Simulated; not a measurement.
## GaP (P6_3mc): a sound gap and some common mistakes

A sound r2SCAN run on GaP (P6_3mc) is set beside faulty ones.

Calculated with an electronic-structure code; DFT, r2SCAN, plane waves, PAW; PAW set soft_1.

## 1. The starting structure

Symmetry: P6_3mc, No. 186, hexagonal system. The conventional cell has a = 3.842 Å, b = 3.842 Å, c = 6.333 Å, α = 90.00°, β = 90.00°, γ = 120.00°. Nearest to Ga lie 4 P at 2.36 to 2.37 Å. Nearest to P lie 4 Ga at 2.36 to 2.37 Å. Farther neighbours are not listed.

The cell and positions are those that the Materials Project relaxed with its own functionals (PBE, PBE+U or r2SCAN), kept fixed. This is not the form that GaP usually takes at ambient conditions.

## 2. The sound run: r2SCAN bands

Levels along a band path, at the cheap level, show where the edges lie and whether the meshes to come will hold them.

Input file input.yaml:

```yaml
crystal:
  lattice:
    - [3.8417188846, 0.0, 0.0]
    - [-1.9208594423, 3.3270261483, 0.0]
    - [0.0, 0.0, 6.33293273]
  atoms:
    - { symbol: Ga, position: [0.66666667, 0.33333333, 0.50005449] }
    - { symbol: Ga, position: [0.33333333, 0.66666667, 5.449e-05] }
    - { symbol: P, position: [0.66666667, 0.33333333, 0.87394551] }
    - { symbol: P, position: [0.33333333, 0.66666667, 0.37394551] }
kpoints:
  mp_grid: { grid: [12, 12, 4] }
  band_path:
    path:
      - [[0.0, 0.0, 0.0], [0.5, 0.0, 0.0], [0.33333333, 0.33333333, 0.0], [0.0, 0.0, 0.0], [0.0, 0.0, 0.5], [0.5, 0.0, 0.5], [0.33333333, 0.33333333, 0.5], [0.0, 0.0, 0.5]]
      - [[0.5, 0.0, 0.5], [0.5, 0.0, 0.0]]
      - [[0.33333333, 0.33333333, 0.5], [0.33333333, 0.33333333, 0.0]]
    npoints: 10
hamiltonian:
  xc: r2scan
  pseudopotentials: { kind: paw, paw: { folder: soft_1 } }
scf:
  occupations: { method: fermi_dirac, width: 0.02 }
  n_extra_bands: 5
output:
  eigenvalues: true
  write_density: true
  write_potential: true
  elf: true
  volumetric_format: npy
```

The run is started by

```sh
> dft run input.yaml --threads 3 --pin off --max-ram 92160MiB --backend cuda --events-out ev --progress --plain --runs-dir out --devices 1 --max-vram 13GiB
```

Numbers of over 12 decimals in the logs are rounded to 6 here.

Output:

```text
scf.n_extra_bands = 5 over 18 filled bands (N_el = 36.0): the run solves 23 bands
GPUs: using 1 of 1 available (devices: 1).
Engine: dft, x86_64-unknown-linux-gnu
Pseudopotentials: kind: paw
Pseudopotential: Ga, paw, valence charge 13, recommended cutoff 500 eV (meta_gga), soft_1/Ga.paw
Pseudopotential: P, paw, valence charge 5, recommended cutoff 500 eV (meta_gga), soft_1/P.paw
Functional definition: r2SCAN
  parameter k0 = 0.174
  parameter k1 = 0.065
  parameter a1 = 4.9479
  exchange = r2scan_x(k0 = k0, k1 = k1, a1 = a1)
  correlation = r2scan_c
device memory: the entry about to start is reckoned to put 3.1 GiB on a device that reports 58.0 GiB free (of which the cap on the GPU budget leaves the run 13.0 GiB)
GPU FFT provider: cuFFT
GPU libraries: cuBLAS 13.8.2, cuFFT 12.4.0, cuSOLVER 12.3.4
Crystal: 4 atoms, lattice volume = 80.944 Å³
Basis set: ecut = 500 eV, 2033 PW (Γ), exchange–correlation on 120×120×192 points (64 copies of the dense FFT grid, shifted against one another)
Bands: 23, of which v1, the nominal top of the filled ones, is band 18 counted from 1 (17 counted from 0)
Symmetry: 12 space group operations
Space group: P63mc (ITA 186), of the structure as read, at distance tolerance 4.3e-5 Å
k-points: 57 of 576 (time reversal used)
Non-local potential: Ga, projectors of the file, l = 0: 2, l = 1: 2, l = 2: 3, l = 3: 1
Non-local potential: P, projectors of the file, l = 0: 2, l = 1: 2, l = 2: 1
PAW form: soft (Blöchl's): semilocal exchange-correlation on the pseudo side does not see the compensation charge
PAW frozen core: Ga, regenerated for the run's functional (the file was generated under x = pbe(κ = 0.804, μ = 0.219515), c = pbe(β = 0.066725))
PAW frozen core: P, regenerated for the run's functional (the file was generated under x = pbe(κ = 0.804, μ = 0.219515), c = pbe(β = 0.066725))
PAW one-centre angular grid: Ga, 590 points (default); XC on 160 Gauss nodes
PAW one-centre angular grid: P, 302 points (default); XC on 160 Gauss nodes
Initial density: superposition of atomic densities (chi_scale 0.1, normalization cell, long waves kept (reshape's long-wave potential 0.00 eV rms))
Initial wavefunctions: pseudopotential atomic-orbital guess
GPU buffer pool allocated for 43200 grid points (all kernels)
GPU transforms: local potential and band sums: pruned to the plane-wave sphere, on 30×30×48
Functional: x = r2scan, c = r2scan; τ floored in thin density (d = 2e-4 eV/Å³)
SCF iter   1: F=—  HF=-9100.941589 eV  |F-HF|=—  |Δ(HF+E_count)|=         —  Δρ=5.02e-2  dr2=1.35e0  dr2_τ=3.44e-2  ethr=3.10e-3  ⟨swp⟩=7.4  Hψ=7191  notcnv=0
preconditioner: auto → Resta (q_TF=auto, 2.384 Å⁻¹)  ε∞=3.7  [insulator: Δε(μ)=1.815 eV  Ē_g=14.964 eV  σ=0.020 eV  W_gap=1.00  n_scr=22 (ndim 8)  ℏωp=24.8 eV  f_vac=0.000  D(μ)=0.00/eV (n_scr^D=0)  ε∞_Penn≈3.7]
SCF iter   2: F=—  HF=-9100.910768 eV  |F-HF|=—  |Δ(HF+E_count)|=   3.08e-2  Δρ=2.83e-2  dr2=4.34e-1  dr2_τ=2.32e-3  ethr=3.10e-3  ⟨swp⟩=2.0  Hψ=1995  notcnv=0  defer=57
SCF iter   3: F=—  HF=-9100.944850 eV  |F-HF|=—  |Δ(HF+E_count)|=   3.41e-2  Δρ=3.40e-3  dr2=1.36e-2  dr2_τ=3.09e-4  ethr=1.20e-3  ⟨swp⟩=2.6  Hψ=1817  notcnv=0  defer=57
SCF iter   4: F=—  HF=-9100.945131 eV  |F-HF|=—  |Δ(HF+E_count)|=   2.81e-4  Δρ=2.34e-3  dr2=2.39e-3  dr2_τ=2.48e-5  ethr=3.77e-5  ⟨swp⟩=3.0  Hψ=2655  notcnv=0  defer=57
SCF iter   5: F=—  HF=-9100.944141 eV  |F-HF|=—  |Δ(HF+E_count)|=   9.90e-4  Δρ=6.63e-4  dr2=4.19e-4  dr2_τ=7.40e-6  ethr=6.64e-6  ⟨swp⟩=2.0  Hψ=2508  notcnv=0  defer=57
SCF iter   6: F=—  HF=-9100.944159 eV  |F-HF|=—  |Δ(HF+E_count)|=   1.73e-5  Δρ=1.47e-4  dr2=2.91e-5  dr2_τ=1.97e-7  ethr=1.16e-6  ⟨swp⟩=2.0  Hψ=2214  notcnv=0  defer=57
SCF iter   7: F=—  HF=-9100.944265 eV  |F-HF|=—  |Δ(HF+E_count)|=   1.06e-4  Δρ=3.22e-5  dr2=9.20e-7  dr2_τ=8.85e-9  ethr=8.09e-8  ⟨swp⟩=2.0  Hψ=2305  notcnv=0  defer=57
SCF iter   8: F=-9100.944265 eV  HF=-9100.944265 eV  |F-HF|=3.62e-9  |Δ(HF+E_count)|=   4.51e-7  Δρ=5.88e-6  dr2=1.80e-8  dr2_τ=1.99e-10  ethr=2.78e-10  ⟨swp⟩=9.2  Hψ=5256  notcnv=0
SCF 1 converged in 8 iterations: F = -9100.944265 eV  dr2 = 1.80e-8
[...]
device memory: the entry about to start is reckoned to put 3.4 GiB on a device that reports 58.8 GiB free (of which the cap on the GPU budget leaves the run 13.0 GiB)
NSCF: frozen V_eff on 93 k-points, pencils in batches of 32, up to order 104
SCF converged after 8 iterations
Free energy (F): -9100.944265 eV
Harris-Foulkes:  -9100.944265 eV  (|F-HF|=3.62e-9)
Internal energy: -9100.944265 eV  (E = F + TS)
E sigma→0 (E₀):  -9100.944265 eV
Fermi energy:    7.863897 eV
--- Per-component energies (eV) ---
  E_band       = -135.532284
  E_kinetic    = 360.244345
  E_local      = -3360.197982  (includes V_loc(G=0)·N_el)
  E_nonlocal   = -117.950287
  E_hartree    = 2039.197028
  E_xc         = -251.457731
  E_vxc        = -246.248917  (∫ρ·V_xc dr)
  E_paw        = -5146.355529  (= ΣΔE_a)
  E_vpaw       = -861.553299  (= ΣTr[D̂ρ^β])
  E_aug_tail   = 0.000064  (compensation charges beyond the density's cutoff)
  E_vtau       = 11.778313  (kinetic-family band-sum trace: ∫τ·v_τ [+ j·A + Jᵃ·Aᵃ] dr)
  E_ewald      = -2622.936358
  E_core_change = -1.487815  (= ΣΔE_core)
  E_smearing   = -0.000000  (= −TS)
  E_closure    = -0.000000  (closes the sum)
  Σ components = -9100.944265   (vs F -9100.944265, Δ=0.00e0)
--- Band table (eV; the first three rows and the last of 57) ---
  k-point 0: bands = [... 14 lower, 5.6886, 6.7993, 6.9906, 6.9906, 8.7295, 9.3706, 10.9123, 10.9123, ... 1 higher]
  k-point 1: bands = [... 14 lower, 5.8426, 5.8426, 6.7495, 6.7495, 8.9368, 10.1671, 11.1337, 11.1337, ... 1 higher]
  k-point 2: bands = [... 14 lower, 6.2551, 6.2551, 6.2551, 6.2551, 9.5277, 9.5277, 11.7148, 11.7148, ... 1 higher]
  k-point 56: bands = [... 14 lower, 2.8822, 2.8822, 5.1598, 5.1598, 9.8099, 9.8099, 12.1217, 12.1217, ... 1 higher]
```

Elapsed: 12 s, on 1 × NVIDIA H100 80GB HBM3 (shared by 6 runs) with 3 threads of AMD EPYC 7R13 (Zen 3), shared host; peak memory 1 GiB.

This step gave:

- filled bands: 18
- gap: 1.739 eV
- valence top at: Γ
- conduction bottom at: Γ
- least direct gap: 1.739 eV

The gap is direct, at Γ.

## 3. Faulty input 1

input.yaml, the sections that differ from step 2:

```yaml
kpoints:
  mp_grid: { grid: [12, 12, 4] }
  band_path:
    path:
      - [0.0, 0.0, 0.0]
      - [0.5, 0.0, 0.0]
      - [0.33333333, 0.33333333, 0.0]
      - [0.0, 0.0, 0.5]
      - [0.5, 0.0, 0.5]
      - [0.33333333, 0.33333333, 0.5]
    npoints: 1
scf:
  occupations: { method: fermi_dirac, width: 1.0 }
  n_extra_bands: 16
# crystal, hamiltonian, output: as in step 2
```

Output:

```text
[...]
GPUs: using 1 of 1 available (devices: 1).
[...]
GPU FFT provider: cuFFT
GPU libraries: cuBLAS 13.8.2, cuFFT 12.4.0, cuSOLVER 12.3.4
Crystal: 4 atoms, lattice volume = 80.944 Å³
Basis set: ecut = 500 eV, 2033 PW (Γ), exchange–correlation on 120×120×192 points (64 copies of the dense FFT grid, shifted against one another)
Bands: 34, of which v1, the nominal top of the filled ones, is band 18 counted from 1 (17 counted from 0)
[... 1 set-up line left out ...]
[...]
k-points: 57 of 576 (time reversal used)
[...]
GPU buffer pool allocated for 43200 grid points (all kernels)
[...]
iter 1 solved again at ethr=2.81e-3 eV; its pass at ethr=3.10e-3 eV (dr2=1.01e0 eV) is discarded
[...]
SCF iter   9: F=-9102.049706 eV  HF=-9102.049706 eV  |F-HF|=1.49e-10  |Δ(HF+E_count)|=   8.66e-8  Δρ=5.75e-6  dr2=3.72e-8  dr2_τ=2.65e-10  ethr=2.78e-10  ⟨swp⟩=5.6  Hψ=7210  notcnv=0
SCF 1 converged in 9 iterations: F = -9102.049706 eV  dr2 = 3.72e-8
[...]
NSCF: frozen V_eff on 6 k-points
SCF converged after 9 iterations
Free energy (F): -9102.049706 eV
[...]
Internal energy: -9098.450151 eV  (E = F + TS)
E sigma→0 (E₀):  -9100.249928 eV
Entropy (-TS):   -3.599555 eV (-899.889 meV/atom)
Fermi energy:    7.625123 eV
[...]
--- Band table (eV; the first three rows and the last of 57) ---
  k-point 0: bands = [... 14 lower, 5.6008, 6.7029, 6.8866, 6.8866, 8.6658, 9.2869, 10.8750, 10.8750, ... 12 higher]
  k-point 1: bands = [... 14 lower, 5.7535, 5.7535, 6.6495, 6.6495, 8.8729, 10.0853, 11.0946, 11.0946, ... 12 higher]
  k-point 2: bands = [... 14 lower, 6.1618, 6.1618, 6.1618, 6.1618, 9.4619, 9.4619, 11.6724, 11.6724, ... 12 higher]
  k-point 56: bands = [... 14 lower, 2.8223, 2.8223, 5.0764, 5.0764, 9.7643, 9.7643, 12.0850, 12.0850, ... 12 higher]
```

Elapsed: 6 s, on 1 × NVIDIA H100 80GB HBM3 (shared by 6 runs) with 3 threads; peak memory 1.1 GiB.

It printed:

* Fermi energy: 7.625 eV
* gap: 1.779 eV
* least direct gap: 1.779 eV

**Question.** What is the fault?

The run ended normally, though the input holds a fault or crude settings.

The fault: smearing of electronvolts. Such a width moves electrons across the gap and changes the density. The gap by band count reads 1.78 eV against 1.74 eV.

## 4. Faulty input 2

input.yaml, the sections that differ from step 3:

```yaml
kpoints:
  mp_grid: { grid: [12, 12, 4] }
scf:
  occupations: { method: fixed }
  n_extra_bands: 5
  mixing_beta: 0.3
output:
  eigenvalues: true
# crystal, hamiltonian: as in step 3
```

The run is started by

```sh
> dft run input.yaml --threads 3 --pin off --max-ram 92160MiB --backend cpu --events-out ev --progress --plain --runs-dir out
```

Output:

```text
Error: YAML parse error: error: line 19 column 3: unknown field `mixing_beta`, expected one of max_iter, algorithm, n_extra_bands, self_checks, convergence, lower_state_search, omitted_lower_state_checks, lower_solution_reach, mixing, occupations, eigensolver, initial_density, exx
  --> <input>:19:3
   |
17 |   occupations: { method: fixed }
18 |   n_extra_bands: 5
19 |   mixing_beta: 0.3
   |   ^ unknown field `mixing_beta`, expected one of max_iter, algorithm, n_extra_bands, self_checks, convergence, lower_state_search, omitted_lower_state_checks, lower_solution_reach, mixing, occupations, eigensolver, initial_density, exx
20 | output:
21 |   eigenvalues: true
   |
```

Run time: 0.04 s. Hardware: 3 threads; peak memory 0.027 GiB.

Q: What is the fault?

The run ended with an error.

The program's message: “Error: YAML parse error: error: line 19 column 3: unknown field `mixing_beta`, expected one of max_iter, algorithm, n_extra_bands, self_checks, convergence, lower_state_search, omitted_lower_state_che …”

The fault: a key or word of another program. The word belongs to another program; here the wavefunction cutoff is basis.ecutwfc, the mesh kpoints.mp_grid and the screened hybrid hse06.

## 5. Faulty input 3

input.yaml, the sections that differ from step 4:

```yaml
kpoints:
  mp_grid: { grid: [12, 12, 4] }
  band_path:
    path:
      - [0.0, 0.0, 0.0]
      - [0.5, 0.0, 0.0]
      - [0.33333333, 0.33333333, 0.0]
      - [0.0, 0.0, 0.5]
      - [0.5, 0.0, 0.5]
      - [0.33333333, 0.33333333, 0.5]
    npoints: 1
scf:
  occupations: { method: fermi_dirac, width: 0.02 }
  n_extra_bands: 5
  max_iter: 60
basis:
  ecutwfc: 80
# crystal, hamiltonian, output: as in step 4
```

The run is started by

```sh
> dft run input.yaml --threads 3 --pin off --max-ram 92160MiB --backend cuda --events-out ev --progress --plain --runs-dir out --devices 1 --max-vram 13GiB
```

Output:

```text
Warning: basis.ecutwfc = 80 eV is below the records' recommended 500 eV, and the density's cutoff is lower with it unless basis.ecutrho_ratio is high enough to keep the records' density cutoff: compare with a run at a higher cutoff
[...]
GPUs: using 1 of 1 available (devices: 1).
[...]
GPU FFT provider: cuFFT
GPU libraries: cuBLAS 13.8.2, cuFFT 12.4.0, cuSOLVER 12.3.4
Crystal: 4 atoms, lattice volume = 80.944 Å³
Basis set: ecut = 80 eV, 135 PW (Γ), exchange–correlation on 48×48×80 points (64 copies of the dense FFT grid, shifted against one another)
Bands: 23, of which v1, the nominal top of the filled ones, is band 18 counted from 1 (17 counted from 0)
[... 1 set-up line left out ...]
[...]
k-points: 57 of 576 (time reversal used)
[...]
GPU buffer pool allocated for 2880 grid points (all kernels)
GPU transforms: local potential and band sums: the whole-box path, slower on large boxes, on 12×12×20 (no pruned transform is built for box sides of 12 points)
[...]
SCF iter   1: F=—  HF=-8697.772138 eV  |F-HF|=—  |Δ(HF+E_count)|=         —  Δρ=1.53e0  dr2=1.14e3  dr2_τ=1.67e0  ethr=3.10e-3  ⟨swp⟩=6.1  Hψ=5547  notcnv=0
[...]
SCF iter   9: F=-8198.722973 eV  HF=-8198.722973 eV  |F-HF|=1.47e-9  |Δ(HF+E_count)|=   4.92e-8  Δρ=2.21e-6  dr2=4.82e-9  dr2_τ=8.94e-11  ethr=2.78e-10  ⟨swp⟩=6.4  Hψ=5671  notcnv=0
SCF 1 converged in 9 iterations: F = -8198.722973 eV  dr2 = 4.82e-9
[...]
SCF converged after 9 iterations
Free energy (F): -8198.722973 eV
[...]
Internal energy: -8198.722769 eV  (E = F + TS)
E sigma→0 (E₀):  -8198.722871 eV
Entropy (-TS):   -0.000204 eV (-0.051 meV/atom)
Fermi energy:    1.853683 eV
[...]
--- Band table (eV; the first three rows and the last of 57) ---
  k-point 0: bands = [... 14 lower, 0.3126, 0.8385, 0.9103, 1.1047, 1.1047, 2.9702, 7.3912, 7.3912, ... 1 higher]
  k-point 1: bands = [... 14 lower, 0.8270, 0.8270, 1.2450, 1.2450, 2.5345, 4.4425, 7.6255, 7.6255, ... 1 higher]
  k-point 2: bands = [... 14 lower, 0.7529, 0.7529, 0.7529, 0.7529, 3.5759, 3.5759, 7.9061, 7.9061, ... 1 higher]
  k-point 56: bands = [... 14 lower, -0.6816, -0.6816, 0.3399, 0.3399, 4.8518, 4.8518, 9.1237, 9.1237, ... 1 higher]
```

The job ended after 12 s (1 × NVIDIA H100 80GB HBM3 (shared by 6 runs) with 3 threads; peak memory 0.88 GiB).

It printed:

```
Fermi energy     : 1.854 eV
gap              : -0.7156 eV
least direct gap : 0 eV
```

**Question.** What is the fault?

The run ended normally, though the input holds a fault or crude settings.

The fault: cutoff far too low. The basis can't hold the pseudo-orbitals, so levels and energy are far off. The gap by band count reads -0.72 eV (the bands overlap) against 1.74 eV.

## 6. Faulty input 4

input.yaml: that of step 5 with these lines changed.

```diff
@@ -25,3 +25,3 @@
 scf:
-  occupations: { method: fermi_dirac, width: 0.02 }
+  occupations: { method: fermi_dirac, width: 0.05 }
   n_extra_bands: 5
@@ -30,3 +30,2 @@
   eigenvalues: true
-basis:
-  ecutwfc: 80
+total_charge: 2
```

Output:

```text
[...]
GPUs: using 1 of 1 available (devices: 1).
[...]
GPU FFT provider: cuFFT
GPU libraries: cuBLAS 13.8.2, cuFFT 12.4.0, cuSOLVER 12.3.4
Crystal: 4 atoms, lattice volume = 80.944 Å³
Basis set: ecut = 500 eV, 2033 PW (Γ), exchange–correlation on 120×120×192 points (64 copies of the dense FFT grid, shifted against one another)
Bands: 22, of which v1, the nominal top of the filled ones, is band 17 counted from 1 (16 counted from 0)
[... 1 set-up line left out ...]
[...]
k-points: 57 of 576 (time reversal used)
[...]
GPU buffer pool allocated for 43200 grid points (all kernels)
[...]
SCF iter   1: F=—  HF=-9121.604261 eV  |F-HF|=—  |Δ(HF+E_count)|=         —  Δρ=2.02e-1  dr2=1.95e1  dr2_τ=1.61e-2  ethr=3.10e-3  ⟨swp⟩=7.8  Hψ=6960  notcnv=0
[...]
SCF iter  10: F=-9112.489774 eV  HF=-9112.489774 eV  |F-HF|=8.56e-9  |Δ(HF+E_count)|=   1.19e-7  Δρ=4.34e-6  dr2=2.31e-8  dr2_τ=3.05e-10  ethr=2.94e-10  ⟨swp⟩=5.5  Hψ=6218  notcnv=0
SCF 1 converged in 10 iterations: F = -9112.489774 eV  dr2 = 2.31e-8
[...]
SCF converged after 10 iterations
Free energy (F): -9112.489774 eV
[...]
Internal energy: -9112.466662 eV  (E = F + TS)
E sigma→0 (E₀):  -9112.478218 eV
Entropy (-TS):   -0.023112 eV (-5.778 meV/atom)
Fermi energy:    5.213047 eV
[...]
--- Band table (eV; the first three rows and the last of 57) ---
  k-point 0: bands = [... 13 lower, 5.5118, 5.5118, 6.5550, 6.6920, 6.6920, 8.8452, 9.3140, 11.2056, ... 1 higher]
  k-point 1: bands = [... 13 lower, 5.0619, 5.6549, 5.6549, 6.4799, 6.4799, 9.0492, 10.1080, 11.4159, ... 1 higher]
  k-point 2: bands = [... 13 lower, 2.8542, 6.0345, 6.0345, 6.0345, 6.0345, 9.6171, 9.6171, 11.9709, ... 1 higher]
  k-point 56: bands = [... 13 lower, 0.1469, 3.0044, 3.0044, 5.0309, 5.0309, 10.0353, 10.0353, 12.5486, ... 1 higher]
```

Wall time 9.6 s (1 × NVIDIA H100 80GB HBM3 (shared by 6 runs) with 3 threads); peak memory 0.98 GiB.

It printed:

- Fermi energy: 5.213 eV
- gap: -2.685 eV
- least direct gap: 0 eV

Q: What is wrong here?

The run ended normally, though the input holds a fault or crude settings.

The fault: a charged cell. The added or removed charge fills or empties states, and the cell is no longer the neutral crystal; it is another system. The gap by band count reads -2.69 eV (the bands overlap) against 1.74 eV.

## 7. Outcome

```yaml
sound_run: gap 1.74 eV
smearing_of_electronvolts: converged, gap 1.78 eV
a_key_or_word_of_another_program: refused
cutoff_far_too_low: converged, gap -0.72 eV
a_charged_cell: converged, gap -2.69 eV
```

What this shows: 3 of the 4 faulty inputs ran to the end and printed a gap: a normal exit is no proof of a sound input, and warnings, forces and pressure in the log are worth a look.

[Paths, hosts, dates, memory and timing lines, banners, echoed tables and standing remarks are left out of the program output.]

[Logs are printed without paths, hosts, clocks, repeated set-up lines and the standing remarks that a program may print on its own settings, such as how far it seeks lower states.]

[Runs of the session that timed out or met a known fault of the program may be left out.]

[Cells called generated may have been cut or substituted from an entry of the Crystallography Open Database or the Materials Project.]

[Hosts, paths, dates, database ids (printed as entryN), source tags and the programs' standing remarks are cut or masked in the printed files.]
